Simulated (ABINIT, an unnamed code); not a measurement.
# InF3 (R-3c): one GW calculation in two programs, part 2 of 3

Wanted: a cross-check of GW on InF3 (R-3c) between programs and kinds of potentials.

ABINIT 10.8.3 and the unnamed code; LDA and many-body steps on it, plane waves. Known limits of the many-body steps: not at the basis limit; exchange with frozen shells missing; no spin-orbit coupling; coarse k mesh.

So far. Step 3 (Screening, 2×2×2 mesh, 110 bands, screening to 114.3 eV): Local fields lower ε∞ by 5 %. On a Γ-centred mesh this coarse the value itself is usually too large, while a short band sum pulls it down. Step 4 (ABINIT, norm-conserving, Godby-Needs plasmon pole): The gap on the mesh goes from 4.00 eV to 6.85 eV, a correction of +2.85 eV.

### 6. ABINIT, norm-conserving, contour deformation

This step: G0W0 on LDA, plane waves, norm-conserving pseudopotentials.

run.abi

```
acell 3*1.0 Angstrom
rprim 
  2.602141182914 1.502346912402 4.907506134507
  -2.602141182914 1.502346912402 4.907506134507
  0.000000000000 -3.004693824873 4.907506134486
ntypat 2
znucl 49 9
natom 8
typat 1 1 2 2 2 2 2 2
xred 
  0.500000000000 0.500000000000 0.500000000000
  -0.000000000000 0.000000000000 0.000000000000
  0.395709220000 0.750000000000 0.104290780000
  0.750000000000 0.104290780000 0.395709220000
  0.895709220000 0.604290780000 0.250000000000
  0.250000000000 0.895709220000 0.604290780000
  0.604290780000 0.250000000000 0.895709220000
  0.104290780000 0.395709220000 0.750000000000
pp_dirpath "pseudos"
pseudos "In.upf, F.upf"
ecut 36
ngkpt 2 2 2
nshiftk 1
shiftk 0 0 0
kptopt 1
chksymbreak 0
istwfk *1
occopt 1
irdwfk 1
optdriver 4
nband 110
gwcalctyp 2
ecutsigx 36
symsigma 1
nkptgw 2
kptgw 
  0.5000000000 0.5000000000 0.0000000000
  0.0000000000 0.0000000000 0.0000000000
bdgw 
  33 36
  33 36
ecuteps 4.2
irdscr 1
indata_prefix "in"
outdata_prefix "out"
tmpdata_prefix "tmp"
```

Started as:

```console
> OMP_NUM_THREADS=1 mpirun -n 4 abinit run.abi > log
```

Log:

```text
.Version 10.8.3 of ABINIT. v10.8.2 released Aug 2026.

 Symmetries : space group R-3 c (#167); Bravais hR (rhombohedral)
[... echo of the input left out ...]
== DATASET  1 ==================================================================
-   mpi_nproc: 4, omp_nthreads: 1 (-1 if OMP is not activated)

--- !DatasetInfo
iteration_state: {dtset: 1, }
dimensions: {natom: 8, nkpt: 4, mband: 110, nsppol: 1, nspinor: 1, nspden: 1, mpw: 8026, }
cutoff_energies: {ecut:  36.0, pawecutdg:  -1.0, }
electrons: {nelect:   6.80000000E+01, charge:   0.00000000E+00, occopt:   1.00000000E+00, tsmear:   1.00000000E-02, }

 SIGMA: Calculation of the GW corrections

 Based on a program developped by R.W. Godby, V. Olevano, G. Onida, and L. Reining.
 Incorporated in ABINIT by V. Olevano, G.-M. Rignanese, and M. Torrent.
.Using double precision arithmetic ; gwpc =  8

[... cell and pseudopotentials left out ...]
--------------------------------------------------------------------------------

 ==== K-mesh for the wavefunctions ====
 Number of points in the irreducible wedge :     4
[... list of points left out ...]
 Together with 12 symmetry operations and time-reversal symmetry
 yields     8 points in the full Brillouin Zone.

 ==== Q-mesh for screening function ====
 Number of points in the irreducible wedge :     4
[... list of points left out ...]
 Together with 12 symmetry operations and time-reversal symmetry
 yields     8 points in the full Brillouin Zone.

 vcoul_init : cutoff-mode = AUXILIARY_FUNCTION
 q-points for optical limit:   1
     1)      0.000010    0.000020    0.000030
 setmesh: FFT mesh size selected  =    60x   60x   60
          total number of points  =       216000

 Number of electrons calculated from density =   68.0000; Expected =   68.0000
[...]
number of omega for Sigma on real axis              0
 max omega for Sigma on real axis  [eV]           0.00
 zcut for avoiding poles [eV]                     0.10

 EPSILON^-1 parameters (SCR file):
 dimension of the eps^-1 matrix on file            327
 dimension of the eps^-1 matrix used               327
 number of plane-waves for wavefunctions          7987
 number of bands                                   110
 number of q-points in IBZ                           4
 number of frequencies                              24
 number of real frequencies                         16
 number of imag frequencies                          8

 matrix elements of self-energy operator (all in [eV])

 Perturbative Calculation

--- !SelfEnergy_ee
iteration_state: {dtset: 1, }
kpoint     : [   0.500,    0.500,    0.000, ]
spin       : 1
KS_gap     :    6.522
QP_gap     :   10.002
Delta_QP_KS:    3.479
data: !SigmaeeData |
     Band     E0 <VxcDFT>   SigX SigC(E0)      Z dSigC/dE  Sig(E)    E-E0       E
       33  -1.587 -23.082 -29.140   5.052   0.777  -0.288 -23.863  -0.781  -2.368
       33   0.000   0.000   0.000   0.000   0.000   0.000   0.000   0.000   0.000
       34  -1.436 -22.746 -29.817   5.518   0.767  -0.304 -23.937  -1.191  -2.627
[...]
--- !SelfEnergy_ee
iteration_state: {dtset: 1, }
kpoint     : [   0.000,    0.000,    0.000, ]
spin       : 1
KS_gap     :    4.030
QP_gap     :    7.137
Delta_QP_KS:    3.108
data: !SigmaeeData |
     Band     E0 <VxcDFT>   SigX SigC(E0)      Z dSigC/dE  Sig(E)    E-E0       E
[...]
36   7.966 -19.069 -12.845  -2.871   0.805  -0.242 -16.369   2.700  10.666
       36   0.000   0.000   0.000  -0.015   0.000   0.000  -0.012  -0.012  -0.012

== END DATASET(S) ==============================================================
================================================================================

 -outvars: echo values of variables after computation  --------
           etotal      0.0000000000E+00
            nband         110
             nkpt           4
          spgroup         167
 [... the other variables as echoed above ...]

 Calculation completed.
```

Numbers from this step:

| Property | Result |
| --- | --- |
| G0W0 gap on the points computed | 6.792 eV |
| starting gap on the mesh | 3.997 eV |
| k of the valence top | 0.5, 0.5, 0 |
| k of the conduction bottom | 0, 0, 0 |
| Z at the valence top | 0.777 |
| Z at the conduction bottom | 0.85 |
| least direct G0W0 gap on the computed points | 7.137 eV |

Against G0W0 in ABINIT (2×2×2 mesh, 110 bands, screening to 114.3 eV, Godby-Needs plasmon pole), the gap moves by −0.055 eV.

### 7. The unnamed code, norm-conserving, Godby-Needs plasmon pole

This step: unnamed code; G0W0 on LDA, plane waves, norm-conserving pseudopotentials.

Now the one-shot GW correction: screening in the RPA, then the self-energy of the levels asked for.

input.yaml

```yaml
crystal:
  lattice:
    - [2.6021411829, 1.5023469124, 4.9075061345]
    - [-2.6021411829, 1.5023469124, 4.9075061345]
    - [0.0, -3.0046938249, 4.9075061345]
  atoms:
    - { symbol: In, position: [0.5, 0.5, 0.5] }
    - { symbol: In, position: [0.0, 0.0, 0.0] }
    - { symbol: F, position: [0.39570922, 0.75, 0.10429078] }
    - { symbol: F, position: [0.75, 0.10429078, 0.39570922] }
    - { symbol: F, position: [0.89570922, 0.60429078, 0.25] }
    - { symbol: F, position: [0.25, 0.89570922, 0.60429078] }
    - { symbol: F, position: [0.60429078, 0.25, 0.89570922] }
    - { symbol: F, position: [0.10429078, 0.39570922, 0.75] }
kpoints:
  mp_grid: { grid: [2, 2, 2] }
hamiltonian:
  xc: lda
  pseudopotentials: { kind: nc, accuracy: standard }
scf:
  occupations: { method: fixed }
gw:
  n_empty_bands: 76
  ecut_chi: 114.29
  qp_bands: [v2, c2]
  qp_kpoints: [[0.5, 0.5, 0.0], [0.0, 0.0, 0.0]]
  screening: { model: godby_needs }
  pair_densities: pseudo
  plasmon_pole_fit_frequency: 28.5401
basis:
  ecutwfc: 979.61
```

Started as:

```console
> dft run input.yaml --threads 4 --pin off --max-ram 5529MiB --backend cpu --events-out ev --progress --plain --runs-dir out
```

Log:

```text
Warning: basis.ecutwfc = 979.61 eV is below the records' recommended 1142.878222 eV, and the density's cutoff is lower with it unless basis.ecutrho_ratio is high enough to keep the records' density cutoff: compare with a run at a higher cutoff
Engine: dft, aarch64-unknown-linux-gnu
Pseudopotentials: kind: nc
Pseudopotential: In, nc, valence charge 13, recommended cutoff 952.398519 eV (normal), In.nc.paw (PseudoDojo's, or run here from an input of PseudoDojo's; its table is named by hamiltonian.pseudopotentials.accuracy)
Pseudopotential: F, nc, valence charge 7, recommended cutoff 1142.878222 eV (normal), F.nc.paw (PseudoDojo's, or run here from an input of PseudoDojo's; its table is named by hamiltonian.pseudopotentials.accuracy)
Functional definition: SPW92
  exchange = slater_x
  correlation = pw_c
Crystal: 8 atoms, lattice volume = 115.110 Å³
Basis set: ecut = 979.61 eV, 7987 PW (Γ)
Bands: 42, of which v1, the nominal top of the filled ones, is band 34 counted from 1 (33 counted from 0)
Symmetry: 12 space group operations
Space group: R-3c (ITA 167), of the structure as read, at distance tolerance 4.9e-5 Å
k-points: 4 of 8
Non-local potential: In, projectors of the file, l = 0: 2, l = 1: 2, l = 2: 2
Non-local potential: F, projectors of the file, l = 0: 2, l = 1: 2, l = 2: 1
Initial density: superposition of atomic densities (chi_scale 0.1, normalization cell, long waves kept (reshape's long-wave potential 0.04 eV rms))
Initial wavefunctions: pseudopotential atomic-orbital guess
Functional: x = slater, c = lda
SCF iter   1: F=—  HF=-7627.997558 eV  |F-HF|=—  |Δ(HF+E_count)|=         —  Δρ=1.12e-1  dr2=1.00e1  ethr=3.10e-3  ⟨swp⟩=5.2  Hψ=681  notcnv=0  defer=24
preconditioner: auto → Resta (q_TF=auto, 2.499 Å⁻¹)  ε∞=3.4  [insulator: Δε(μ)=2.884 eV  Ē_g=18.473 eV  n_scr=26 (ndim 8)  ℏωp=28.5 eV  f_vac=0.096  ε∞_Penn≈3.4]
SCF iter   2: F=—  HF=-7624.326222 eV  |F-HF|=—  |Δ(HF+E_count)|=    3.67e0  Δρ=3.41e-2  dr2=1.19e0  ethr=3.10e-3  ⟨swp⟩=3.0  Hψ=349  notcnv=0  defer=24
SCF iter   3: F=—  HF=-7623.821375 eV  |F-HF|=—  |Δ(HF+E_count)|=   5.05e-1  Δρ=1.19e-2  dr2=1.49e-1  ethr=1.75e-3  ⟨swp⟩=2.5  Hψ=300  notcnv=0  defer=24
SCF iter   4: F=—  HF=-7623.765639 eV  |F-HF|=—  |Δ(HF+E_count)|=   5.57e-2  Δρ=4.17e-3  dr2=1.60e-2  ethr=2.19e-4  ⟨swp⟩=4.0  Hψ=361  notcnv=0  defer=24
SCF iter   5: F=—  HF=-7623.761285 eV  |F-HF|=—  |Δ(HF+E_count)|=   4.35e-3  Δρ=7.01e-4  dr2=2.96e-4  ethr=2.35e-5  ⟨swp⟩=2.2  Hψ=268  notcnv=0  defer=24
SCF iter   6: F=—  HF=-7623.761409 eV  |F-HF|=—  |Δ(HF+E_count)|=   1.24e-4  Δρ=1.80e-4  dr2=1.78e-5  ethr=4.36e-7  ⟨swp⟩=3.0  Hψ=288  notcnv=0  defer=24
SCF iter   7: F=—  HF=-7623.761413 eV  |F-HF|=—  |Δ(HF+E_count)|=   4.27e-6  Δρ=2.83e-5  dr2=7.89e-7  ethr=2.62e-8  ⟨swp⟩=2.2  Hψ=303  notcnv=0  defer=23
SCF iter   8: F=-7623.761414 eV  HF=-7623.761414 eV  |F-HF|=2.33e-8  |Δ(HF+E_count)|=   9.89e-7  Δρ=6.25e-6  dr2=3.42e-8  ethr=1.47e-10  ⟨swp⟩=14.0  Hψ=940  notcnv=0
SCF 1 converged in 8 iterations: F = -7623.761414 eV  dr2 = 3.42e-8
NSCF: frozen V_eff on 4 k-points
G₀W₀ screening: q 1/4
[... further progress lines ...]
NSCF: frozen V_eff on 1 k-points
NSCF: frozen V_eff on 1 k-points
[...]
SCF converged after 8 iterations
Free energy (F): -7623.761414 eV
Harris-Foulkes:  -7623.761414 eV  (|F-HF|=2.33e-8)
Internal energy: -7623.761414 eV  (E = F + TS)
E sigma→0 (E₀):  -7623.761414 eV
Fermi energy:    1.376310 eV
--- Per-component energies (eV) ---
  E_band       = -393.627488
  E_kinetic    = 4940.168803
  E_local      = -6933.427947  (includes V_loc(G=0)·N_el)
  E_nonlocal   = -1272.136043
  E_hartree    = 2252.033346
  E_xc         = -1957.405418
  E_vxc        = -1632.296454  (∫ρ·V_xc dr)
  E_ewald      = -4652.994155
  E_smearing   = -0.000000  (= −TS)
  E_closure    = 0.000000  (closes the sum)
  Σ components = -7623.761414   (vs F -7623.761414, Δ=0.00e0)
--- Band table (eV) ---
  k-point 0: bands = [... 30 lower, 1.2003, 1.2003, 1.3441, 1.3441, 5.3700, 10.7763, 11.7855, 12.8754, ... 4 higher]
  k-point 1: bands = [... 30 lower, 1.1186, 1.1186, 1.2493, 1.2493, 7.9741, 7.9741, 12.3857, 12.3857, ... 4 higher]
  k-point 2: bands = [... 30 lower, 1.1307, 1.1768, 1.2256, 1.3763, 7.8961, 9.4437, 10.9613, 11.8491, ... 4 higher]
  k-point 3: bands = [... 30 lower, 1.2579, 1.2579, 1.2579, 1.2579, 7.7869, 7.7869, 13.0709, 13.0709, ... 4 higher]
--- G₀W₀: ω_p = 28.5401 eV, 8 q-points, 76 empty bands' worth ---
  eigenvalues of the whole cell's RPA ε∞ on this k-mesh (on a slab, of 1 + 4πα/V) = 2.4455, 2.4455, 2.5248; static W/v taken at q = 0 is 0.404893
  GN-PPA: 207582/808609 pairs with Re ω̃² < 0 across q-mesh
  bands read: the sum over 110 bands ends inside a degenerate multiplet in 1 slot, whose members it reads at an even weight; the widest, k=3: bands 109 to 112 (counted from 1) at 2/4 each
    ik  band        ε_KS         Σx   Σc(E_QP)       V_xc       Z   E_QP_lin       E_QP  E_QP is
     0    33      1.3441   -30.6023     6.2941   -22.6298  0.7913    -0.3557    -0.3344  root
     0    34      1.3441   -30.6023     6.2941   -22.6298  0.7913    -0.3557    -0.3344  root
     0    35      5.3700    -9.8356    -2.8431   -14.3475  0.8600     7.0478     7.0388  root
     0    36     10.7763   -12.8544    -3.5964   -19.0707  0.8333    13.4298    13.3961  root
     2    33      1.2256   -29.9219     5.6302   -23.0806  0.7995     0.0049     0.0144  root
     2    34      1.3763   -30.5986     6.2305   -22.7445  0.7921    -0.2668    -0.2472  root
     2    35      7.8961   -12.3580    -2.9205   -17.4146  0.8460    10.0454    10.0321  root
     2    36      9.4437   -12.5905    -3.2750   -18.2735  0.8465    11.8915    11.8516  root
```

Wall time 14 s (4 threads); peak memory 0.73 GiB; 52 s of CPU time.

Reading the cycles: dr2 is the Hartree energy of the density residual (eV), the measure of convergence; HF is the Harris–Foulkes estimate of the energy, which meets the free energy F at convergence.

This step gave:

```
G0W0 gap on the points computed : 7.024 eV
starting gap on the mesh        : 3.994 eV
Z at the valence top            : 0.7995
Z at the conduction bottom      : 0.8600
k of the valence top            : 0, -0.5, -0.5
k of the conduction bottom      : 0, 0, 0
gap by the linearised equation  : 7.043 eV
```

Against G0W0 in ABINIT (2×2×2 mesh, 110 bands, screening to 114.3 eV, Godby-Needs plasmon pole), the gap moves by +0.177 eV.

(Continued in part 3 of 3.)

[Paths, hosts, dates, memory and timing lines, banners, echoed tables and standing remarks are left out of the program output.]

[Logs are printed without paths, hosts, clocks, repeated set-up lines and the standing remarks that a program may print on its own settings, such as how far it seeks lower states.]

[Runs of the session that timed out or met a known fault of the program may be left out.]

[Hosts, paths, dates, database ids (printed as entryN), source tags and the programs' standing remarks are cut or masked in the printed files.]

[G0W0 gaps are taken among the corrected bands and points alone; a level outside them can change the order at an edge.]

[Where the unnamed code stands beside ABINIT at settings called matched, ABINIT's density can come from a denser mesh and the files from another edition; pairs whose starting gaps differed by over 0.03 eV were left out, so agreement reads better than it is.]
